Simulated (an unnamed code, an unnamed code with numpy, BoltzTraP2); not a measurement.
## Band extrema and thermoelectric coefficients of SrO

How do electrons and holes move in SrO? Find the band edges, their curvature and the transport coefficients against doping.

Program: the unnamed code. Level of theory: DFT LDA, scalar-relativistic, plane waves, PAW. Results are calculated unless marked as measured.

This is a report of a sequence of runs, with most program output left out.

## 1. The starting structure

The structure is hexagonal, space group P6_3mc (No. 186). Conventional cell: a = 4.275 Å, b = 4.275 Å, c = 5.156 Å, α = 90.00°, β = 90.00°, γ = 120.00°. Nearest to Sr lie 5 O at 2.47 to 2.58 Å. Nearest to O lie 5 Sr at 2.47 to 2.58 Å. Farther neighbours and most contacts between anions are not listed.

## 2. A first look on a coarse mesh

A cheap first run: it tells metal from semiconductor and sets the mesh and the occupations of what follows.

File input.yaml:

```yaml
crystal:
  lattice:
    - [4.275466, 0.0, 0.0]
    - [-2.137733, 3.702662, 0.0]
    - [0.0, 0.0, 5.155595]
  atoms:
    - { symbol: Sr, position: [0.333333, 0.666667, 0.938128] }
    - { symbol: Sr, position: [0.666667, 0.333333, 0.438128] }
    - { symbol: O, position: [0.333333, 0.666667, 0.436872] }
    - { symbol: O, position: [0.666667, 0.333333, 0.936872] }
kpoints:
  mp_grid: { grid: [6, 6, 4] }
hamiltonian:
  xc: lda
scf:
  occupations: { method: gaussian, width: 0.1 }
output:
  forces: true
  stress: true
  eigenvalues: true
```

Command:

```sh
> dft run input.yaml --threads 2 --pin off --max-ram 5120MiB --backend cpu --events-out ev --progress --plain --runs-dir out
```

Elapsed: 0.87 s, on 2 threads of Intel Xeon 6975P-C (Granite Rapids), shared host; peak memory 0.39 GiB; 1.6 s of CPU time.

A gap read on the k-mesh alone can miss the band edges.

This step gave:

* free energy: -8005.2108 eV
* pressure: -4.500 GPa
* energy per atom: -2001.3027 eV
* volume per atom: 20.40 Å³
* VBM k: 0, 0, 0
* CBM k: 0, 0, 0
* gap on the ground-state mesh: 2.456 eV
* direct gap on the ground-state mesh: 2.456 eV

The cell starts stretched (-4.5 GPa), and the mesh shows a gap of 2.46 eV.

## 3. Relaxing the structure

Band edges move by tens of meV for each per cent of volume, so cell and ions are relaxed before anything is read from the bands.

input.yaml, the sections that differ from step 2:

```yaml
kpoints:
  mp_grid: { grid: [9, 9, 6] }
scf:
  occupations: { method: gaussian, width: 0.02 }
relax:
  adjacent_minimum: "off"
  f_tol: 0.005
  max_steps: 80
  cell: { stress_tol: 0.05 }
# crystal, hamiltonian, output: as in step 2
```

The job ended after 14 s (2 threads; peak memory 0.45 GiB).

Step by step:

```tsv
step	energy less that of the first step (eV)	largest force component (eV/Å)	pressure (GPa)	volume (Å³)
1	0.0000	0.0104	-4.50	81.62
2	-0.0253	0.0048	5.35	72.84
3	-0.0799	0.0075	-0.45	77.35
4	-0.0817	0.0009	0.00	76.94
5*	-0.0723	0.0010	-0.21	76.94
6	-0.0729	0.0002	0.00	76.75
7*	-0.0724	0.0002	-0.01	76.75
```

Relaxation steps marked * repeat the geometry before them on a plane-wave basis chosen anew for their cell, so energy and pressure can jump there.

The run keeps the 12 symmetry operations that it works with, so distortions that break them were not tested.

```tsv
cell as run	before	after	change
a (Å)	4.275	4.189	-2.0 %
b (Å)	4.275	4.189	-2.0 %
c (Å)	5.156	5.050	-2.1 %
volume (Å³/atom)	20.40	19.19	-6.0 %
```

The relaxed structure:

```cif
data_structure
_symmetry_space_group_name_H-M 'P 1'
_symmetry_Int_Tables_number 1
_cell_length_a 4.1894
_cell_length_b 4.1894
_cell_length_c 5.0497
_cell_angle_alpha 90.000
_cell_angle_beta 90.000
_cell_angle_gamma 120.000
_cell_volume 76.75
loop_
_atom_site_label
_atom_site_type_symbol
_atom_site_fract_x
_atom_site_fract_y
_atom_site_fract_z
_atom_site_occupancy
Sr1 Sr 0.33333 0.66667 0.93749 1
Sr2 Sr 0.66667 0.33333 0.43749 1
O3 O 0.33333 0.66667 0.43751 1
O4 O 0.66667 0.33333 0.93751 1
```

Numbers from this step:

| Item | Value |
| --- | --- |
| free energy | -8005.2838 eV |
| pressure | -0.01125 GPa |
| energy per atom | -2001.3210 eV |
| volume per atom | 19.19 Å³ |
| gap on the ground-state mesh | 2.637 eV |
| direct gap on the ground-state mesh | 2.637 eV |

The relaxation ends with a largest force component of 2.2e-4 eV/Å and a pressure of -0.01 GPa.

## 4. Tight relaxation

The runs that follow take small differences, which need a base closer to rest than an ordinary relaxation gives.

File input.yaml:

```yaml
crystal:
  lattice:
    - [4.1893905097, 0.0, 0.0]
    - [-2.0946952549, 3.6281186078, 0.0]
    - [0.0, 0.0, 5.0496965389]
  atoms:
    - { symbol: Sr, position: [0.3333333333, 0.6666666667, 0.9374911962] }
    - { symbol: Sr, position: [0.6666666667, 0.3333333333, 0.4374911962] }
    - { symbol: O, position: [0.3333333333, 0.6666666667, 0.4375088038] }
    - { symbol: O, position: [0.6666666667, 0.3333333333, 0.9375088038] }
kpoints:
  mp_grid: { grid: [9, 9, 6] }
hamiltonian:
  xc: lda
scf:
  occupations: { method: fixed }
output:
  forces: true
  stress: true
  eigenvalues: true
relax:
  adjacent_minimum: "off"
  f_tol: 0.001
  max_steps: 60
  cell: { stress_tol: 0.01 }
```

It took 4.4 s on 2 threads; peak memory 0.42 GiB; 8.5 s of CPU time.

Little changed from the start: no atom moved by 0.005 Å and no cell edge by 0.1 %.

This step gave:

```
pressure        : -6.46e-4 GPa
energy per atom : -2001.3209 eV
```

## 5. Band mesh and path

A mesh of 18×18×12 points at fixed density shows where the extrema lie and feeds the interpolation.

File input.yaml:

```yaml
crystal:
  lattice:
    - [4.1891878002, 0.0, 0.0]
    - [-2.0945939001, 3.6279430562, 0.0]
    - [0.0, 0.0, 5.0495273071]
  atoms:
    - { symbol: Sr, position: [0.3333333333, 0.6666666667, 0.9375] }
    - { symbol: Sr, position: [0.6666666667, 0.3333333333, 0.4375] }
    - { symbol: O, position: [0.3333333333, 0.6666666667, 0.4375] }
    - { symbol: O, position: [0.6666666667, 0.3333333333, 0.9375] }
kpoints:
  mp_grid: { grid: [9, 9, 6] }
  band_path:
    path:
      - [[0.0, 0.0, 0.0], [0.5, 0.0, 0.0], [0.33333333, 0.33333333, 0.0], [0.0, 0.0, 0.0], [0.0, 0.0, 0.5], [0.5, 0.0, 0.5], [0.33333333, 0.33333333, 0.5], [0.0, 0.0, 0.5]]
      - [[0.5, 0.0, 0.5], [0.5, 0.0, 0.0]]
      - [[0.33333333, 0.33333333, 0.5], [0.33333333, 0.33333333, 0.0]]
    npoints: 8
hamiltonian:
  xc: lda
scf:
  occupations: { method: gaussian, width: 0.01 }
  n_extra_bands: 10
output:
  eigenvalues: true
  boltztrap: { nscf_kmesh: [18, 18, 12] }
checkpoint:
  read: start.run
  write: ck
  compress: false
  write_wavefunctions: false
  write_every: 100000
```

Wall time 5.9 s (2 threads); peak memory 0.5 GiB; 12 s of CPU time.

Electronic bands along the path, in eV, zero at the Fermi level of the run; v1 is the highest filled band, c1 the lowest empty one:

```tsv
point	v4	v3	v2	v1	c1	c2	c3	c4
Γ	-2.23	-2.23	-1.51	-1.32	1.32	4.86	4.86	6.06
halfway	-2.07	-1.92	-1.58	-1.46	2.73	4.18	4.20	5.89
M	-1.64	-1.61	-1.60	-1.59	2.95	3.47	3.73	6.14
halfway	-1.63	-1.62	-1.61	-1.47	2.59	2.60	5.00	6.27
K	-1.64	-1.63	-1.63	-1.35	2.24	2.27	6.15	6.26
halfway	-1.92	-1.85	-1.59	-1.50	2.92	3.42	4.94	5.65
Γ	-2.23	-2.23	-1.51	-1.32	1.32	4.86	4.86	6.06
halfway	-2.34	-2.34	-2.10	-2.06	1.89	4.66	5.52	5.52
A	-2.49	-2.49	-2.49	-2.49	3.05	3.05	6.78	6.78
halfway	-2.37	-2.37	-2.13	-2.13	3.90	3.90	6.50	6.50
L	-2.29	-2.29	-1.73	-1.73	3.61	3.61	6.24	6.24
halfway	-2.27	-2.27	-1.70	-1.70	3.28	3.28	6.45	6.45
H	-2.25	-2.25	-1.66	-1.66	2.99	2.99	6.43	6.43
halfway	-2.36	-2.36	-2.03	-2.03	3.88	3.88	6.45	6.45
A	-2.49	-2.49	-2.49	-2.49	3.05	3.05	6.78	6.78
jump to L	-2.29	-2.29	-1.73	-1.73	3.61	3.61	6.24	6.24
halfway	-2.09	-2.03	-1.67	-1.67	3.15	3.71	4.46	6.52
M	-1.64	-1.61	-1.60	-1.59	2.95	3.47	3.73	6.14
jump to H	-2.25	-2.25	-1.66	-1.66	2.99	2.99	6.43	6.43
halfway	-2.07	-2.07	-1.66	-1.50	2.50	2.77	5.78	6.54
K	-1.64	-1.63	-1.63	-1.35	2.24	2.27	6.15	6.26
```

On this path the gap is direct, 2.64 eV, with the valence top at Γ and the conduction bottom at Γ.

## 6. Curvature at the band edges

Central differences along 13 directions give the curvature at each extremum. Two step lengths are used, which the caption names.

input.yaml, the sections that differ from step 5:

```yaml
kpoints:
  mp_grid: { grid: [9, 9, 6] }
output:
  eigenvalues: true
  eigenstates:
    kpoints:
      - [0.0, 0.0, 0.0]
      - [0.00533384, -0.00266692, 0.0]
      - [0.0, 0.004619241, 0.0]
      - [0.0, 0.0, 0.006429258]
      - [0.003771594, 0.001380499, 0.0]
      - [0.003771594, -0.005152093, 0.0]
      - [0.003771594, -0.001885797, 0.004546172]
      - [0.003771594, -0.001885797, -0.004546172]
      [... 204 more points cut here ...]
# crystal, hamiltonian, scf, checkpoint: as in step 5
```

Run time: 4.6 s. Hardware: 2 threads; peak memory 0.48 GiB; 8.9 s of CPU time.

Numbers from this step:

```
gap                             : 2.637 eV
least direct gap at the extrema : 2.637 eV
```

Principal masses from central differences at 0.008 and 0.03 1/Å; none where several bands meet, where no mass tensor could be fitted or where the gap at the point is too small for a parabola. Band extrema:

```tsv
band	point	k1	k2	k3	valleys in the zone	degeneracy	E - E_VBM (eV)	direct gap there (eV)	m1 (m_e)	m2 (m_e)	m3 (m_e)	DOS mass of one valley (m_e)	conductivity mass (m_e)	non-parabolicity (1/eV)
conduction	Γ	0	0	0	1	1	2.637	2.637	0.355	0.355	0.474	0.391	0.387	-
conduction	K	0.3333	0.3333	0	2	1	3.562	3.597	0.55	0.687	0.687	0.638	0.635	-
valence	Γ	0	0	0	1	1	0	2.637	0.314	3.92	3.92	1.69	0.813	-
valence	K	0.3333	0.3333	0	2	1	-0.0346	3.597	1.61	1.61	1.81	1.67	1.67	-
```

Cartesian directions of the cell. Directional masses, by row:

```tsv
band	point	branch from the edge	offset from the edge (eV)	m along 100 (m_e)	m along 010 (m_e)	m along 001 (m_e)	m along 110 (m_e)	m along 101 (m_e)	m along 011 (m_e)	m along 111 (m_e)
conduction	Γ	1	0	0.355	0.355	0.474	0.355	0.406	0.406	0.387
conduction	K	1	0	0.687	0.687	0.55	0.687	0.611	0.611	0.635
conduction	K	2	0.0317	0.583	0.583	1.56	0.583	0.853	0.852	0.74
valence	Γ	1	0	3.91	3.91	0.314	3.91	0.582	0.582	0.814
valence	K	1	0	1.61	1.61	1.82	1.61	1.7	1.7	1.67
```

The band alignment (eV, zero at the valence-band maximum):

```tsv
	energy (eV)
conduction Γ	2.64
conduction K	3.56
conduction K	3.59
valence Γ	0.00
valence K	-0.04
```

The refined gap is 2.637 eV, within a few meV of the value on the ground-state mesh.

## 7. Boltzmann transport at constant relaxation time

The bands are interpolated by star functions and summed on a fine mesh. With rigid bands and one relaxation time τ, the Seebeck coefficient is free of τ and the conductivities scale with it.

This step: DFT LDA, scalar-relativistic, plane waves, PAW (unnamed code with numpy post-processing).

This step gave:

| Item | Value |
| --- | --- |
| hole density-of-states mass at 300 K | 2.41 m_e, all valleys |
| electron density-of-states mass at 300 K | 0.398 m_e, all valleys; rough where light |
| gap used | 2.637 eV |

Rigid bands, constant relaxation time; rows that the mesh does not resolve are left out; y agrees with x. Transport, by row, the first 40 of 48 rows:

```tsv
T (K)	doping (cm^-3, + holes)	mu - E_VBM (eV)	S x (uV/K)	S z (uV/K)	sigma/tau x (1/(Ω m s))	sigma/tau z (1/(Ω m s))	kappa_e/tau x (W/(m K s))	kappa_e/tau z (W/(m K s))	S² sigma/tau x (W/(m K² s))	S² sigma/tau z (W/(m K² s))	R_H, B along z (cm³/C)	Lorenz number (1e-8 V²/K²)	conductivity mass (m_e)	minority/majority carriers	mean S with tau ~ 1/DOS (uV/K)
300	-1.00e21	3.408	-13.6	-13.4	5.94e19	3.77e19	4.34e14	2.75e14	1.10e10	6.72e9	-0.00626	2.43	0.54	5.20e-59	-4.1
300	-3.00e20	3.015	-29.2	-26.9	2.07e19	1.32e19	1.50e14	9.61e13	1.77e10	9.60e9	-0.0208	2.41	0.464	7.10e-52	-14.3
300	-1.00e20	2.825	-56.4	-53.3	7.39e18	5.14e18	5.12e13	3.52e13	2.35e10	1.46e10	-0.0624	2.3	0.424	3.30e-48	-33.8
300	-3.00e19	2.717	-113.1	-111.5	2.28e18	1.64e18	1.45e13	1.02e13	2.92e10	2.04e10	-0.208	2.11	0.409	7.10e-46	-80
300	-1.00e19	2.663	-187.8	-187.1	7.70e17	5.55e17	4.54e12	3.22e12	2.72e10	1.94e10	-0.623	1.96	0.404	1.70e-44	-147.3
300	-3.00e18	2.622	-283.4	-282.9	2.32e17	1.67e17	1.32e12	9.37e11	1.87e10	1.34e10	-2.08	1.89	0.401	2.80e-43	-239.1
300	-1.00e18	2.591	-375.6	-375.2	7.76e16	5.59e16	4.35e11	3.09e11	1.09e10	7.87e9	-6.23	1.86	0.401	2.80e-42	-330
300	-1.00e17	2.53	-572.8	-572.5	7.76e15	5.60e15	4.32e10	3.08e10	2.55e9	1.83e9	-62.3	1.85	0.4	2.90e-40	-526.7
300	1.00e17	0.1769	867.9	817.7	9.39e14	5.79e15	6.09e9	3.56e10	7.07e8	3.87e9	75.7	2.08	1.1	2.90e-40	730.5
300	1.00e18	0.1173	669.6	619.4	9.39e15	5.79e16	6.09e10	3.56e11	4.21e9	2.22e10	7.57	2.08	1.1	2.90e-42	532.3
300	3.00e18	0.0888	575.1	525.1	2.82e16	1.73e17	1.83e11	1.07e12	9.33e9	4.78e10	2.52	2.08	1.1	3.20e-43	438.1
300	1.00e19	0.0572	471.9	422.6	9.43e16	5.75e17	6.08e11	3.54e12	2.10e10	1.03e11	0.757	2.08	1.11	2.90e-44	336
300	3.00e19	0.0275	378.8	331.2	2.85e17	1.70e18	1.82e12	1.05e13	4.09e10	1.86e11	0.252	2.08	1.12	3.00e-45	245.8
300	1.00e20	-0.0079	279.6	237.8	9.72e17	5.40e18	6.04e12	3.40e13	7.60e10	3.05e11	0.0755	2.09	1.15	2.30e-46	156.7
300	3.00e20	-0.0466	193.8	164.6	3.01e18	1.47e19	1.84e13	9.62e13	1.13e11	3.99e11	0.0249	2.14	1.22	1.70e-47	94.8
300	1.00e21	-0.1055	113.2	104.4	9.99e18	4.15e19	6.31e13	2.98e14	1.28e11	4.53e11	0.00723	2.3	1.37	5.30e-49	47.1
600	-1.00e21	3.402	-29.2	-29.1	5.91e19	3.74e19	8.83e14	5.59e14	5.02e10	3.16e10	-0.00627	2.49	0.543	1.20e-29	-2.8
600	-3.00e20	3.008	-57.3	-54	2.06e19	1.32e19	2.85e14	1.85e14	6.76e10	3.84e10	-0.0208	2.32	0.467	7.80e-26	-30.4
600	-1.00e20	2.813	-106	-100.7	7.29e18	4.99e18	9.35e13	6.25e13	8.19e10	5.05e10	-0.0624	2.13	0.432	1.00e-23	-69.3
600	-3.00e19	2.691	-185.6	-181.3	2.24e18	1.58e18	2.65e13	1.80e13	7.73e10	5.19e10	-0.208	1.95	0.418	3.60e-22	-141.9
600	-1.00e19	2.616	-272	-268.3	7.54e17	5.35e17	8.59e12	5.84e12	5.58e10	3.85e10	-0.624	1.88	0.414	4.70e-21	-224.9
600	-3.00e18	2.547	-372.6	-369.2	2.27e17	1.61e17	2.55e12	1.73e12	3.15e10	2.20e10	-2.08	1.85	0.412	5.90e-20	-324.1
600	-1.00e18	2.488	-466.4	-463	7.57e16	5.38e16	8.45e11	5.75e11	1.65e10	1.15e10	-6.24	1.84	0.412	5.50e-19	-417.4
600	-1.00e17	2.368	-664.4	-661	7.57e15	5.39e15	8.44e10	5.75e10	3.34e9	2.35e9	-62.4	1.84	0.412	5.60e-17	-615.2
600	1.00e17	0.4332	977.1	965.3	8.63e14	4.11e15	1.02e10	5.78e10	8.24e8	3.83e9	74.4	2.23	1.45	5.60e-17	858.5
600	1.00e18	0.3141	778.7	767	8.63e15	4.11e16	1.02e11	5.78e11	5.23e9	2.42e10	7.44	2.23	1.45	5.60e-19	660.1
600	3.00e18	0.2573	684.1	672.4	2.59e16	1.23e17	3.06e11	1.73e12	1.21e10	5.57e10	2.48	2.23	1.45	6.20e-20	565.6
600	1.00e19	0.1948	580.5	569	8.63e16	4.10e17	1.02e12	5.77e12	2.91e10	1.33e11	0.743	2.24	1.45	5.60e-21	462.2
600	3.00e19	0.1375	486.2	475.2	2.59e17	1.22e18	3.06e12	1.73e13	6.11e10	2.77e11	0.248	2.24	1.46	6.10e-22	368.6
600	1.00e20	0.0735	383.8	374.6	8.59e17	4.03e18	1.02e13	5.69e13	1.27e11	5.66e11	0.0742	2.24	1.47	5.30e-23	268.6
600	3.00e20	0.0121	292.9	288.2	2.55e18	1.17e19	3.04e13	1.66e14	2.19e11	9.71e11	0.0247	2.26	1.51	5.40e-24	183.2
600	1.00e21	-0.064	201.3	206.8	8.06e18	3.58e19	9.94e13	5.14e14	3.26e11	1.53e12	0.00729	2.29	1.63	3.70e-25	102.3
900	-1.00e21	3.385	-48.4	-49.3	5.84e19	3.70e19	1.37e15	8.80e14	1.37e11	9.01e10	-0.00629	2.61	0.549	1.30e-19	-1.6
900	-3.00e20	2.997	-83.8	-80.4	2.03e19	1.30e19	4.06e14	2.65e14	1.43e11	8.43e10	-0.0209	2.23	0.473	6.70e-17	-47.4
900	-1.00e20	2.792	-145.9	-139.8	7.16e18	4.82e18	1.32e14	8.70e13	1.52e11	9.42e10	-0.0625	2.03	0.442	2.80e-15	-101.1
900	-3.00e19	2.649	-234.6	-228.7	2.20e18	1.51e18	3.80e13	2.53e13	1.21e11	7.92e10	-0.208	1.91	0.429	5.90e-14	-185.3
900	-1.00e19	2.549	-324.5	-318.8	7.37e17	5.12e17	1.25e13	8.30e12	7.76e10	5.20e10	-0.625	1.86	0.426	6.50e-13	-273.4
900	-3.00e18	2.45	-426.5	-420.9	2.22e17	1.54e17	3.72e12	2.47e12	4.03e10	2.73e10	-2.08	1.84	0.424	7.70e-12	-374.7
900	-1.00e18	2.364	-520.7	-515.1	7.39e16	5.15e16	1.24e12	8.23e11	2.00e10	1.37e10	-6.25	1.84	0.424	7.10e-11	-468.6
900	-1.00e17	2.184	-718.9	-713.3	7.40e15	5.15e15	1.24e11	8.23e10	3.82e9	2.62e9	-62.5	1.84	0.424	7.10e-9	-666.7
```

Mean of the diagonal. Seebeck coefficient against p-type doping:

```tsv
p-type doping (cm^-3)	300 K (μV/K)	600 K (μV/K)	900 K (μV/K)
1.0e17	851	973	1057
1.0e18	653	775	858
3.0e18	558	680	764
1.0e19	456	577	660
3.0e19	363	483	566
1.0e20	266	381	463
3.0e20	184	291	371
1.0e21	110	203	275
```

The density of states has structure finer than the step of the table below, so its rows give means over 0.2 eV, whole bins alone (the curve runs from -1.5 to 4.12 eV). Peaks (eV: height): -1.36: 8.50, -0.98: 18.5, -0.32: 17.8.

Density of states against energy, zero at the valence-band maximum; means over each step:

energy (eV), density of states (states/eV/cell) and a bar:
```
     -1.4        5.6 #############
     -1.2        4.9 ###########
     -1.0       12.2 ############################
     -0.8        7.1 ################
     -0.6        7.0 ################
     -0.4       13.1 ##############################
     -0.2        3.6 ########
      0.0        0.3 #
      0.2        0.0 
      0.4        0.0 
      0.6        0.0 
      0.8        0.0 
      1.0        0.0 
      1.2        0.0 
      1.4        0.0 
      1.6        0.0 
      1.8        0.0 
      2.0        0.0 
      2.2        0.0 
      2.4        0.0 
      2.6        0.0 
      2.8        0.1 
      3.0        0.1 
      3.2        0.1 
      3.4        0.2 
      3.6        0.4 #
      3.8        1.0 ##
      4.0        1.4 ###
```

Settings: bands on 18×18×12 points, 1662 star functions (5 a point), sums on 105×105×72; no shift of the gap.

The thermal density-of-states mass of electrons, 0.40 mₑ, agrees with 0.39 mₑ from the curvature and the valley count.

(Part 1 of 2 ends here.)

[Launcher and loader lines and one remark on files are left out of these logs.]

[Logs are printed without paths, hosts, clocks, repeated set-up lines and the standing remarks that a program may print on its own settings, such as how far it seeks lower states.]

[Hosts, paths, dates, database ids (printed as entryN), source tags and the programs' standing remarks are cut or masked in the printed files.]
